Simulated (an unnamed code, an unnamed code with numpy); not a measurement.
# SiC (Moissanite 3C): Seebeck coefficient, 600 K against p-type doping, fitted and tested on a withheld row

System: SiC (Moissanite 3C), 1 Si and 1 C in the cell, space group F-43m. Cell as run: a = 3.082, b = 3.082, c = 3.082 Å, angles 60.0, 60.0, 60.0°, 2 atoms. From the study “SiC (Moissanite 3C): band edges, effective masses and transport”.

Method: DFT PBE, scalar-relativistic, plane waves, norm-conserving pseudopotentials (unnamed code). Settings shared by all rows: cutoff 1115.67 eV, Gaussian occupations. Semilocal functionals usually give gaps that are too small, and light masses that are too light along with them. The cell is held at the given size, where this functional leaves a pressure of 3.4 GPa; gaps, masses and elastic constants belong to that cell. Without spin–orbit coupling the valence top is threefold; the coupling would split off one band and change the heavy-hole masses.

Boltzmann transport in rigid bands with a constant relaxation time, without phonon drag. Mean of the diagonal.

Results; the value marked ? is withheld:

```csv
p-type doping (cm⁻³),"Seebeck coefficient, 600 K (μV/K)"
1.000e17,912.0
1.000e18,?
3.000e18,619.0
1.000e19,515.4
3.000e19,421.0
1.000e20,318.4
3.000e20,227.2
1.000e21,136.3
```

Q: Fit the rows given and predict the Seebeck coefficient, 600 K at p-type doping = 1.000e18 cm⁻³.

**Law.** For a non-degenerate semiconductor the Seebeck coefficient moves by (k/e) ln 10 = 198 μV/K for each decade of carriers, a straight line in log10 n. Only rows with |S| over 200 μV/K (a picked bound, near the onset of degeneracy) and past any maximum of |S| are used. In symbols, S = c0 + c1 log10 n, with Seebeck coefficient, 600 K in μV/K.

**Fit.** Least squares on 6 rows: the means are 19.0718 for log10 n and 502.167 for the value; the sums about the means are Sxx = 7.65163 and Sxy = -1509.38. So c1 = Sxy/Sxx = -197.263 and c0 = 502.167 − c1 × 19.0718 = 4264.33.

```csv
p-type doping (cm⁻³),log10 n,computed,fit,computed − fit
1.000e17,17,912.0,910.86,1.14
3.000e18,18.477,619.0,619.50,-0.50
1.000e19,19,515.4,516.33,-0.93
3.000e19,19.477,421.0,422.24,-1.24
1.000e20,20,318.4,319.07,-0.67
3.000e20,20.477,227.2,224.98,2.22
```

The slope is -197 μV/K a decade, 99 % of the non-degenerate 198.

**Prediction.** At p-type doping = 1.000e18 cm⁻³, log10 n = 18, so the law predicts 713.60 μV/K. The computed value is 713.6 μV/K, within one unit of its last digit of the prediction. The row lies between fitted rows, so this is an interpolation. The miss is of the size of the rounding of the printed values.

Wall times in the study that this comes from, which may hold more runs than are used here (unnamed code, PBE, SiC, 2 atoms, cutoff 1115.7 eV), all on 4 threads of Arm Neoverse V1, shared host:

| run | k-mesh | dense mesh | wall time |
| --- | --- | --- | --- |
| SCF | 8×8×8 | – | 1.2 s |
| SCF | 10×10×10 | – | 1.3 s |
| SCF, dense-mesh levels and bands, from a saved state | 10×10×10 | 20×20×20 | 5.4 s |
| SCF and states at listed k-points, from a saved state | 10×10×10 | – | 2.8 s |

[Launcher and loader lines and one remark on files are left out of these logs.]

[Logs are printed without paths, hosts, clocks, repeated set-up lines and the standing remarks that a program may print on its own settings, such as how far it seeks lower states.]

[Hosts, paths, dates, database ids (printed as entryN), source tags and the programs' standing remarks are cut or masked in the printed files.]
